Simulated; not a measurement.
**Gd2CCl2: parallel and opposed starts**

Does Gd2CCl2 prefer parallel or opposed moments?

Calculated with an electronic-structure code; PBEsol with U = 6 eV on Gd f; plane-wave spin-polarised DFT, collinear, default PAW files, self-consistent single point.

### 1. The starting structure

It takes space group P-3m1 (No. 164, trigonal). Conventional cell: a = 3.763 Å, b = 3.763 Å, c = 9.459 Å, α = 90.00°, β = 90.00°, γ = 120.00°. Nearest to Gd lie 3 C at 2.57 Å and 3 Cl at 2.81 Å. C has 6 Gd at 2.57 Å nearest. Nearest to Cl lie 3 Gd at 2.81 Å. Farther neighbours and most contacts between anions are not listed.

As a file:

```cif
data_structure
_symmetry_space_group_name_H-M 'P 1'
_symmetry_Int_Tables_number 1
_cell_length_a 3.7633
_cell_length_b 3.7633
_cell_length_c 9.4593
_cell_angle_alpha 90.000
_cell_angle_beta 90.000
_cell_angle_gamma 120.000
_cell_volume 116.02
loop_
_atom_site_label
_atom_site_type_symbol
_atom_site_fract_x
_atom_site_fract_y
_atom_site_fract_z
_atom_site_occupancy
Gd1 Gd 0.33333 0.66667 0.35475 1
Gd2 Gd 0.66667 0.33333 0.64525 1
C3 C 0.00000 0.00000 0.50000 1
Cl4 Cl 0.33333 0.66667 0.83430 1
Cl5 Cl 0.66667 0.33333 0.16570 1
```

### 2. Order 1, typed as ferro ++

The first start has every moment pointing the same way.

Contents of input.yaml:

```yaml
crystal:
  lattice:
    - [3.7633, 0.0, 0.0]
    - [-1.88165, 3.2591134021, 0.0]
    - [0.0, 0.0, 9.4593]
  atoms:
    - { symbol: Gd, position: [0.3333333333, 0.6666666667, 0.35475], spin: 7.0 }
    - { symbol: Gd, position: [0.6666666667, 0.3333333333, 0.64525], spin: 7.0 }
    - { symbol: C, position: [0.0, 0.0, 0.5] }
    - { symbol: Cl, position: [0.3333333333, 0.6666666667, 0.8343] }
    - { symbol: Cl, position: [0.6666666667, 0.3333333333, 0.1657] }
magnetization:
  spin_polarized: true
kpoints:
  mp_grid: { grid: [8, 8, 4] }
hamiltonian:
  xc: pbesol
  hubbard:
    sites: [{ species: Gd, l: f, u_eff: 6.0 }]
    projectors: ortho-atomic
scf:
  occupations: { method: fermi_dirac, width: 0.05 }
  lower_state_search: "off"
checkpoint:
  write: ground.run
  compress: false
  write_wavefunctions: false
  write_every: 100000
```

Command:

```console
$ dft run input.yaml --threads 4 --pin off --max-ram 8192MiB --backend cpu --events-out ev --progress --plain --runs-dir out
```

Numbers of over 12 decimals in the logs are rounded to 6 here.

What it wrote:

```text
Engine: dft, aarch64-unknown-linux-gnu
Pseudopotentials: kind: paw
Pseudopotential: Gd, paw, valence charge 18, recommended cutoff 420 eV (normal), Gd.paw
Pseudopotential: C, paw, valence charge 4, recommended cutoff 420 eV (normal), C.paw
Pseudopotential: Cl, paw, valence charge 7, recommended cutoff 420 eV (normal), Cl.paw
Functional definition: PBEsol
  exchange = pbesol_x
  correlation = pbesol_c
Crystal: 5 atoms, lattice volume = 116.019 Å³
Basis set: ecut = 420 eV, 2251 PW (Γ)
Bands: 41, of which v1, the nominal top of the filled ones, is band 27 counted from 1 (26 counted from 0)
Symmetry: 12 space group operations
Space group: P-3m1 (ITA 164), of the structure as read, at distance tolerance 4.9e-5 Å
Magnetic group: BNS 164.85 (UNI 1315), of the structure as read, at distance tolerance 4.9e-5 Å
k-points: 35 of 256
Non-local potential: Gd, projectors of the file, l = 0: 3, l = 1: 2, l = 2: 2, l = 3: 3
Non-local potential: C, projectors of the file, l = 0: 2, l = 1: 2, l = 2: 1
Non-local potential: Cl, projectors of the file, l = 0: 2, l = 1: 2, l = 2: 2
PAW form: soft (Blöchl's): semilocal exchange-correlation on the pseudo side does not see the compensation charge
PAW frozen core: Gd, regenerated for the run's functional, and the local potential with it (the file was generated under x = pbe(κ = 0.804, μ = 0.219515), c = pbe(β = 0.066725))
PAW frozen core: C, regenerated for the run's functional, and the local potential with it (the file was generated under x = pbe(κ = 0.804, μ = 0.219515), c = pbe(β = 0.066725))
PAW frozen core: Cl, regenerated for the run's functional, and the local potential with it (the file was generated under x = pbe(κ = 0.804, μ = 0.219515), c = pbe(β = 0.066725))
PAW one-centre angular grid: Gd, 590 points (default); XC on 64 Gauss nodes
PAW one-centre angular grid: C, 110 points (default); XC on 64 Gauss nodes
PAW one-centre angular grid: Cl, 110 points (default); XC on 64 Gauss nodes
Initial density: superposition of atomic densities (chi_scale 0.1, normalization cell, long waves kept whole (reshape's long-wave potential 2.06 eV rms))
Starting moments: Σ|m| = 14 μB on 2 of 5 sites
Initial wavefunctions: pseudopotential atomic-orbital guess
Functional: x = pbesol(κ = 0.804, μ = 0.123457), c = pbesol(β = 0.046)
SCF iter   1: F=—  HF=-20881.604858 eV  |F-HF|=—  |Δ(HF+E_count)|=         —  Δρ=2.53e-1 (↑2.32e-1 ↓2.53e-1)  dr2=1.06e3  dr2_m=4.98e0  M=9.063 μB ∫|m|=9.117 μB  β_m=0.30  ethr=3.10e-3  ⟨swp⟩=7.8  Hψ=14001  notcnv=0
preconditioner: auto → Kerker (q_TF=auto, 2.402 Å⁻¹)  [metal: Δε(μ)=0.008 eV  Ē_g=10.519 eV  σ=0.050 eV  W_gap=0.04  n_scr=36 (ndim 8)  ℏωp=22.9 eV  f_vac=0.057  D(μ)=40.06/eV (n_scr^D=982)]
spin=Collinear: Kerker preconditioning applied to the charge; magnetization (m = ρ↑ − ρ↓) channel mixes plain (no charge-response kernel on spin).
SCF iter   2: F=—  HF=-20865.296780 eV  |F-HF|=—  |Δ(HF+E_count)|=    1.63e1  Δρ=2.69e-1 (↑9.72e-2 ↓2.69e-1)  dr2=1.83e2  dr2_m=1.12e1  M=11.999 μB ∫|m|=12.774 μB  β_m=1.00  ethr=3.10e-3  ⟨swp⟩=8.1  Hψ=10965  notcnv=0  defer=298
SCF iter   3: F=—  HF=-20834.303615 eV  |F-HF|=—  |Δ(HF+E_count)|=    3.10e1  Δρ=1.28e-1 (↑9.71e-2 ↓1.28e-1)  dr2=6.79e1  dr2_m=1.22e1  M=13.956 μB ∫|m|=14.916 μB  β_m=1.00  ethr=3.10e-3  ⟨swp⟩=6.7  Hψ=12147  notcnv=0  defer=182
SCF iter   4: F=—  HF=-20829.218167 eV  |F-HF|=—  |Δ(HF+E_count)|=    5.09e0  Δρ=3.10e-2 (↑3.10e-2 ↓2.59e-2)  dr2=2.63e1  dr2_m=4.72e-2  M=13.911 μB ∫|m|=14.264 μB  β_m=0.30  ethr=3.10e-3  ⟨swp⟩=4.9  Hψ=9135  notcnv=0  defer=237
SCF iter   5: F=—  HF=-20830.373967 eV  |F-HF|=—  |Δ(HF+E_count)|=    1.16e0  Δρ=3.17e-2 (↑3.17e-2 ↓2.02e-2)  dr2=7.96e0  dr2_m=3.31e-1  M=14.000 μB ∫|m|=14.527 μB  β_m=1.00  ethr=3.10e-3  ⟨swp⟩=5.5  Hψ=7289  notcnv=0  defer=115
SCF iter   6: F=—  HF=-20829.759365 eV  |F-HF|=—  |Δ(HF+E_count)|=   6.15e-1  Δρ=1.94e-2 (↑1.94e-2 ↓1.24e-2)  dr2=1.22e0  dr2_m=7.81e-2  M=14.002 μB ∫|m|=14.493 μB  β_m=1.00  ethr=3.10e-3  ⟨swp⟩=6.6  Hψ=8441  notcnv=0  defer=139
SCF iter   7: F=—  HF=-20830.341431 eV  |F-HF|=—  |Δ(HF+E_count)|=   5.82e-1  Δρ=1.42e-2 (↑1.42e-2 ↓8.27e-3)  dr2=9.52e-1  dr2_m=2.46e-2  M=14.001 μB ∫|m|=14.497 μB  β_m=1.00  ethr=2.27e-3  ⟨swp⟩=3.4  Hψ=6546  notcnv=0  defer=202
SCF iter   8: F=—  HF=-20831.021493 eV  |F-HF|=—  |Δ(HF+E_count)|=   6.80e-1  Δρ=1.29e-2 (↑1.29e-2 ↓6.39e-3)  dr2=7.89e-1  dr2_m=1.74e-2  M=14.000 μB ∫|m|=14.468 μB  β_m=1.00  ethr=1.76e-3  ⟨swp⟩=3.0  Hψ=6392  notcnv=0  defer=201
SCF iter   9: F=—  HF=-20830.999405 eV  |F-HF|=—  |Δ(HF+E_count)|=   2.21e-2  Δρ=3.81e-3 (↑3.81e-3 ↓3.02e-3)  dr2=4.97e-2  dr2_m=5.62e-3  M=14.002 μB ∫|m|=14.456 μB  β_m=1.00  ethr=1.46e-3  ⟨swp⟩=6.0  Hψ=8222  notcnv=0  defer=178
SCF iter  10: F=—  HF=-20831.095942 eV  |F-HF|=—  |Δ(HF+E_count)|=   9.65e-2  Δρ=1.87e-3 (↑1.87e-3 ↓1.55e-3)  dr2=1.74e-2  dr2_m=1.08e-4  M=14.002 μB ∫|m|=14.464 μB  β_m=1.00  ethr=9.21e-5  ⟨swp⟩=3.9  Hψ=5463  notcnv=0  defer=160
[...]
spin-set hold released at iteration 11 (site moments contracting): the magnetisation degrees of freedom join the quasi-Newton model from the next iteration; the mixer history was flushed
[...]
SCF iter  13: F=—  HF=-20831.230305 eV  |F-HF|=—  |Δ(HF+E_count)|=   3.32e-2  Δρ=8.44e-4 (↑8.44e-4 ↓2.79e-4)  dr2=1.47e-3  dr2_m=1.39e-4  M=14.001 μB ∫|m|=14.463 μB  β_m=0.55  ethr=7.26e-6  ⟨swp⟩=3.0  Hψ=6326  notcnv=0  defer=160
SCF iter  14: F=—  HF=-20831.229540 eV  |F-HF|=—  |Δ(HF+E_count)|=   7.64e-4  Δρ=2.14e-4 (↑2.14e-4 ↓1.66e-4)  dr2=3.76e-4  dr2_m=1.06e-5  M=14.001 μB ∫|m|=14.464 μB  β_m=0.78  ethr=2.72e-6  ⟨swp⟩=2.5  Hψ=5450  notcnv=0  defer=159
SCF iter  15: F=—  HF=-20831.229768 eV  |F-HF|=—  |Δ(HF+E_count)|=   2.28e-4  Δρ=9.34e-5 (↑9.34e-5 ↓9.06e-5)  dr2=1.48e-4  dr2_m=3.03e-7  M=14.001 μB ∫|m|=14.464 μB  β_m=0.89  ethr=6.97e-7  ⟨swp⟩=2.1  Hψ=3148  notcnv=0  defer=159
SCF iter  16: F=—  HF=-20831.229894 eV  |F-HF|=—  |Δ(HF+E_count)|=   1.26e-4  Δρ=3.29e-5 (↑3.29e-5 ↓2.75e-5)  dr2=1.29e-5  dr2_m=1.28e-7  M=14.001 μB ∫|m|=14.464 μB  β_m=0.94  ethr=2.74e-7  ⟨swp⟩=2.3  Hψ=4041  notcnv=0  defer=159
SCF iter  17: F=—  HF=-20831.229897 eV  |F-HF|=—  |Δ(HF+E_count)|=   2.54e-6  Δρ=1.08e-5 (↑1.08e-5 ↓9.85e-6)  dr2=1.35e-6  dr2_m=4.51e-9  M=14.001 μB ∫|m|=14.464 μB  β_m=0.89  ethr=2.39e-8  ⟨swp⟩=2.1  Hψ=4330  notcnv=0  defer=159
SCF iter  18: F=—  HF=-20831.229897 eV  |F-HF|=—  |Δ(HF+E_count)|=   1.47e-7  Δρ=4.14e-6 (↑4.14e-6 ↓3.92e-6)  dr2=2.63e-7  dr2_m=8.79e-10  M=14.001 μB ∫|m|=14.464 μB  β_m=0.94  ethr=2.51e-9  ⟨swp⟩=2.0  Hψ=3935  notcnv=0  defer=159
SCF iter  19: F=—  HF=-20831.229897 eV  |F-HF|=—  |Δ(HF+E_count)|=   4.80e-8  Δρ=1.88e-6 (↑1.88e-6 ↓1.57e-6)  dr2=1.03e-7  dr2_m=2.62e-10  M=14.001 μB ∫|m|=14.464 μB  β_m=0.97  ethr=1.85e-10  ⟨swp⟩=13.7  Hψ=16079  notcnv=0
iter 20 met the thresholds in force, and the SCF goes on: an eigenvalue changes by 0.58 meV, over its tolerance of 0.50 meV (output.eigenvalues, Limitations)
SCF iter  20: F=-20831.229897 eV  HF=-20831.229897 eV  |F-HF|=1.13e-8  |Δ(HF+E_count)|=   1.21e-8  Δρ=9.90e-7 (↑9.02e-7 ↓9.90e-7)  dr2=3.74e-8  dr2_m=4.77e-11  M=14.001 μB ∫|m|=14.464 μB  β_m=0.99  ethr=1.85e-10  ⟨swp⟩=2.0  Hψ=5010  notcnv=0
SCF iter  21: F=-20831.229897 eV  HF=-20831.229897 eV  |F-HF|=4.80e-10  |Δ(HF+E_count)|=   9.86e-9  Δρ=4.84e-7 (↑4.84e-7 ↓4.48e-7)  dr2=3.93e-9  dr2_m=1.79e-11  M=14.001 μB ∫|m|=14.464 μB  ethr=6.93e-11  ⟨swp⟩=1.0  Hψ=6478  notcnv=0
SCF 1 converged in 21 iterations: F = -20831.229897 eV  dr2 = 3.93e-9
  greatest PAW one-centre occupation: 0.998 electrons in one spin orbital (limit 2), on the Gd atom at site 1 (counted from 0), in its partial waves of l = 0
SCF converged after 21 iterations
an eigenvalue changed by more than its tolerance at an iteration that met the thresholds in force, so the SCF went on 1 time: the last check found none over its tolerance
Magnetization: 14.0011 μB (34.0006 up, 19.9994 down)
Absolute magnetization: 14.4638 μB (∫|ρ↑−ρ↓|, with the PAW one-centre terms)
Spin contamination: 0.0329 ħ² per cell (⟨S²⟩ above its minimum at these occupations)
Per-site moments (μB) at R_I (Å): [(6.949078, 1.060421), (6.949078, 1.060421), (-0.166532, 1.060421), (-0.025041, 1.160787), (-0.025041, 1.160787)]
Free energy (F): -20831.229897 eV
Harris-Foulkes:  -20831.229897 eV  (|F-HF|=4.80e-10)
Internal energy: -20831.229199 eV  (E = F + TS)
E sigma→0 (E₀):  -20831.229548 eV
Entropy (-TS):   -0.000698 eV (-0.140 meV/atom)
Fermi energy:    8.398102 eV
--- Per-component energies (eV) ---
  E_band       = -191.617186
  E_kinetic    = 1217.539815
  E_local      = -6798.321168  (includes V_loc(G=0)·N_el)
  E_nonlocal   = 659.013671
  E_hartree    = 2894.224567
  E_xc         = -725.272719
  E_vxc        = -809.783956  (∫ρ·V_xc dr)
  E_hubbard    = 0.270070  (on-site DFT+U / exact-exchange correction)
  E_vhub       = -41.635527  (the Hubbard potential's part of the band-sum identity)
  E_paw        = -14067.751434  (= ΣΔE_a)
  E_vpaw       = -206.883293  (= ΣTr[D̂ρ^β])
  E_aug_tail   = 0.000196  (compensation charges beyond the density's cutoff)
  E_ewald      = -4012.432502
  E_core_change = 1.500306  (= ΣΔE_core)
  E_smearing   = -0.000698  (= −TS)
  E_closure    = 0.000000  (closes the sum)
  Σ components = -20831.229897   (vs F -20831.229897, Δ=0.00e0)
Occupation matrices written to <dir>
```

Run time: 18 s. Hardware: 4 threads of Arm Neoverse V1, shared host; peak memory 0.67 GiB.

Site moment by atom:

| atom | site moment (μB) |
| --- | --- |
| Gd1 | 6.95 |
| Gd2 | 6.95 |
| C3 | -0.17 |
| Cl4 | -0.03 |
| Cl5 | -0.03 |

The run ends ferromagnetic, with moments up to 6.95 μB.

### 3. Order 2, typed as antiferro +−

Opposed moments come next; the k mesh has the same density, so that energies compare.

Edit input.yaml of step 2 so:

```diff
@@ -7,3 +7,3 @@
     - { symbol: Gd, position: [0.3333333333, 0.6666666667, 0.35475], spin: 7.0 }
-    - { symbol: Gd, position: [0.6666666667, 0.3333333333, 0.64525], spin: 7.0 }
+    - { symbol: Gd, position: [0.6666666667, 0.3333333333, 0.64525], spin: -7.0 }
     - { symbol: C, position: [0.0, 0.0, 0.5] }
@@ -28 +28,6 @@
   write_every: 100000
+output:
+  write_density: true
+  write_potential: true
+  elf: true
+  volumetric_format: npy
```

What it wrote:

```text
[...]
Crystal: 5 atoms, lattice volume = 116.019 Å³
Basis set: ecut = 420 eV, 2251 PW (Γ)
Bands: 41, of which v1, the nominal top of the filled ones, is band 27 counted from 1 (26 counted from 0)
Symmetry: 6 space group operations
[...]
k-points: 35 of 256 (time reversal used)
[...]
Starting moments: Σ|m| = 14 μB on 2 of 5 sites
Starting magnetic order: antiferromagnet; an inversion exchanges its spin sublattices: spin-degenerate at every k-point
[...]
SCF iter   1: F=—  HF=-20881.955655 eV  |F-HF|=—  |Δ(HF+E_count)|=         —  Δρ=2.45e-1 (↑2.45e-1 ↓2.45e-1)  dr2=1.07e3  dr2_m=4.95e0  M=-0.000 μB ∫|m|=8.753 μB  β_m=0.30  ethr=3.10e-3  ⟨swp⟩=7.5  Hψ=14269  notcnv=0  defer=19
[...]
SCF iter  18: F=-20831.233285 eV  HF=-20831.233285 eV  |F-HF|=7.54e-8  |Δ(HF+E_count)|=   4.32e-7  Δρ=3.23e-6 (↑3.15e-6 ↓3.23e-6)  dr2=6.52e-8  dr2_m=8.24e-11  M=-0.000 μB ∫|m|=14.380 μB  ethr=1.85e-10  ⟨swp⟩=11.8  Hψ=18787  notcnv=0
SCF 1 converged in 18 iterations: F = -20831.233285 eV  dr2 = 6.52e-8
[...]
SCF converged after 18 iterations
Magnetization: -0.0000 μB (27.0000 up, 27.0000 down)
Absolute magnetization: 14.3804 μB (∫|ρ↑−ρ↓|, with the PAW one-centre terms)
[...]
Per-site moments (μB) at R_I (Å): [(6.961489, 1.060421), (-6.961490, 1.060421), (2.488800658364475e-7, 1.060421), (0.018443, 1.160787), (-0.018443, 1.160787)]
Free energy (F): -20831.233285 eV
[...]
Internal energy: -20831.233200 eV  (E = F + TS)
E sigma→0 (E₀):  -20831.233243 eV
Entropy (-TS):   -0.000085 eV (-0.017 meV/atom)
Fermi energy:    8.508447 eV
[...]
--- Band table (eV; the first three rows and the last of 70) ---
  k-point 0 ↑: bands = [... 23 lower, 5.3855, 7.3431, 8.0562, 8.0562, 10.8983, 10.8983, 11.1181, 11.7555, ... 10 higher]
  k-point 1 ↑: bands = [... 23 lower, 5.4291, 7.1741, 8.0479, 8.0479, 10.9042, 10.9042, 11.0986, 11.8513, ... 10 higher]
  k-point 2 ↑: bands = [... 23 lower, 5.4563, 6.9877, 8.0396, 8.0396, 10.9099, 10.9099, 11.0816, 11.9142, ... 10 higher]
  k-point 34 ↓: bands = [... 23 lower, 4.9024, 7.0865, 7.4183, 7.8903, 10.5845, 11.7244, 11.9961, 12.2943, ... 10 higher]
Occupation matrices written to <dir>
```

The job ended after 21 s (4 threads; peak memory 0.66 GiB; 84 s of CPU time).

Site moment by atom:

| atom | site moment (μB) |
| --- | --- |
| Gd1 | 6.96 |
| Gd2 | -6.96 |
| C3 | 0.00 |
| Cl4 | 0.02 |
| Cl5 | -0.02 |

The run ends antiferromagnetic, with moments up to 6.96 μB, 0.678 meV an atom below the first run in free energy.

Spin density in the ac plane at fractional y = 0.333, with atoms of Gd and Cl within 0.2 Å of it.

Ten even steps from '_' (-13 e/Å³) to '@' (0 e/Å³), each cell a mean:
```
@@@@@@@@@@@@@@@@@@@@@@@@@@@@
@@@@@@@@@@@@@@@@@@@@@@@@@@@@
@@@@@@@@@@@@@@@@@@@@@@@@@@@@
@@@@@@@@@@@@@@@@@@@@@@@@@@@@
@@@@@@@@@@@@@@@@@@@@@@@@@@@@
@@@@@@@@@@@@@@@@@@@@@@@@@@@@
@@@@@@@@@@@@@@@@@@@@@@@@@@@@
@@@@@@@@@@@@@@%%++--==##@@@@
@@@@@@@@@@@@@@%%--__..**@@@@
@@@@@@@@@@@@@@@@##**##%%@@@@
@@@@@@@@@@@@@@@@@@@@@@@@@@@@
@@@@@@@@@@@@@@@@@@@@@@@@@@@@
@@@@@@@@@@@@@@@@@@@@@@@@@@@@
@@@@@@@@@@@@@@@@@@@@@@@@@@@@
@@@@@@@@@@@@@@@@@@@@@@@@@@@@
@@@@@@@@@@@@@@@@@@@@@@@@@@@@
@@@@@@@@@@@@@@@@@@@@@@@@@@@@
@@@@@@@@@@@@@@@@@@@@@@@@@@@@
@@@@@@@@@@@@@@@@@@@@@@@@@@@@
@@@@@@@@@@@@@@@@@@@@@@@@@@@@
@@@@@@@@@@@@@@@@@@@@@@@@@@@@
@@@@@@@@@@@@@@@@@@@@@@@@@@@@
@@@@@@@@@@@@@@@@@@@@@@@@@@@@
@@@@@@@@@@@@@@@@@@@@@@@@@@@@
```
Columns run along a (3.8 Å), rows up along c (9.5 Å). Atoms in or near the plane, at fractional coordinates: Gd at (0.67, 0.65), Cl at (0.67, 0.17).

Valence density in the ac plane at fractional y = 0.333, with atoms of Gd and Cl within 0.2 Å of it. It is the smooth field of the valence electrons, not physical close to the nuclei.

Ten steps, logarithmic in the rise over the least value, from '0' (0 e/Å³) to '9' (12 e/Å³), each cell a mean:
```
00000000000000
01110000000000
12221100000000
22222110000001
22222111000011
11221112333211
11111135676542
11011257899863
11111357999864
11111246888753
22222223455432
22222211121111
22222111111111
22222111000011
22332110000011
22332111111111
12222111222111
11111123444322
11001235555543
10001245534553
10001245545543
00000124555432
00000012222210
00000000000000
```
Columns run along a (3.8 Å), rows up along c (9.5 Å). Atoms in or near the plane, at fractional coordinates: Gd at (0.67, 0.65), Cl at (0.67, 0.17).

ELF in the ac plane at fractional y = 0.333, with atoms of Gd and Cl within 0.2 Å of it. It is the smooth field of the valence electrons, not physical close to the nuclei.

Values, 24 rows by 14 columns, each cell a mean:
```
0.07 0.14 0.19 0.17 0.10 0.04 0.02 0.01 0.02 0.03 0.03 0.02 0.01 0.02
0.38 0.51 0.57 0.54 0.44 0.26 0.10 0.03 0.01 0.01 0.01 0.02 0.06 0.17
0.62 0.71 0.74 0.72 0.65 0.49 0.26 0.10 0.03 0.01 0.02 0.05 0.17 0.39
0.69 0.76 0.79 0.77 0.72 0.57 0.32 0.13 0.04 0.02 0.02 0.06 0.21 0.47
0.62 0.73 0.76 0.74 0.66 0.46 0.20 0.08 0.04 0.04 0.04 0.05 0.12 0.33
0.31 0.51 0.60 0.55 0.40 0.19 0.11 0.18 0.32 0.39 0.36 0.23 0.12 0.11
0.09 0.16 0.24 0.20 0.12 0.12 0.36 0.64 0.78 0.80 0.79 0.71 0.48 0.19
0.09 0.07 0.09 0.08 0.07 0.25 0.65 0.82 0.76 0.61 0.69 0.83 0.74 0.43
0.12 0.12 0.19 0.15 0.10 0.28 0.68 0.82 0.65 0.33 0.50 0.81 0.76 0.46
0.16 0.33 0.49 0.40 0.20 0.18 0.48 0.74 0.83 0.81 0.83 0.80 0.60 0.28
0.37 0.59 0.69 0.65 0.46 0.21 0.18 0.35 0.56 0.65 0.61 0.44 0.23 0.17
0.56 0.66 0.70 0.68 0.61 0.43 0.21 0.12 0.11 0.12 0.12 0.11 0.17 0.33
0.45 0.47 0.47 0.47 0.46 0.42 0.32 0.21 0.13 0.10 0.11 0.18 0.29 0.39
0.20 0.21 0.22 0.22 0.21 0.20 0.20 0.18 0.17 0.16 0.16 0.19 0.20 0.20
0.14 0.21 0.25 0.24 0.18 0.12 0.09 0.09 0.10 0.11 0.11 0.09 0.08 0.09
0.15 0.25 0.32 0.29 0.21 0.11 0.07 0.08 0.13 0.17 0.16 0.10 0.06 0.07
0.10 0.16 0.21 0.19 0.13 0.09 0.16 0.32 0.49 0.56 0.54 0.40 0.21 0.10
0.11 0.06 0.06 0.06 0.09 0.24 0.54 0.73 0.80 0.81 0.81 0.77 0.64 0.37
0.38 0.11 0.04 0.07 0.26 0.60 0.81 0.85 0.80 0.74 0.77 0.84 0.84 0.73
0.58 0.22 0.05 0.12 0.43 0.75 0.86 0.83 0.60 0.34 0.47 0.78 0.86 0.82
0.57 0.21 0.04 0.11 0.43 0.74 0.86 0.86 0.75 0.61 0.68 0.84 0.87 0.82
0.42 0.12 0.02 0.06 0.29 0.63 0.81 0.87 0.89 0.88 0.89 0.88 0.84 0.73
0.14 0.03 0.01 0.02 0.08 0.30 0.57 0.73 0.81 0.83 0.83 0.77 0.64 0.42
0.01 0.01 0.01 0.01 0.01 0.03 0.10 0.23 0.38 0.45 0.42 0.30 0.15 0.05
```
Columns run along a (3.8 Å), rows up along c (9.5 Å). Atoms in or near the plane, at fractional coordinates: Gd at (0.67, 0.65), Cl at (0.67, 0.17).

(Part 1 of 2 ends here.)

[Logs and program files are shortened in this print: banners, set-up blocks, solver, clock and traceback lines can be left out without a mark of their own.]

[Logs are printed without paths, hosts, clocks, repeated set-up lines and the standing remarks that a program may print on its own settings, such as how far it seeks lower states.]

[Hosts, paths, dates, database ids (printed as entryN), source tags and the programs' standing remarks are cut or masked in the printed files.]

[Where a cell is said to come from a database of computed structures, the database is the Materials Project.]
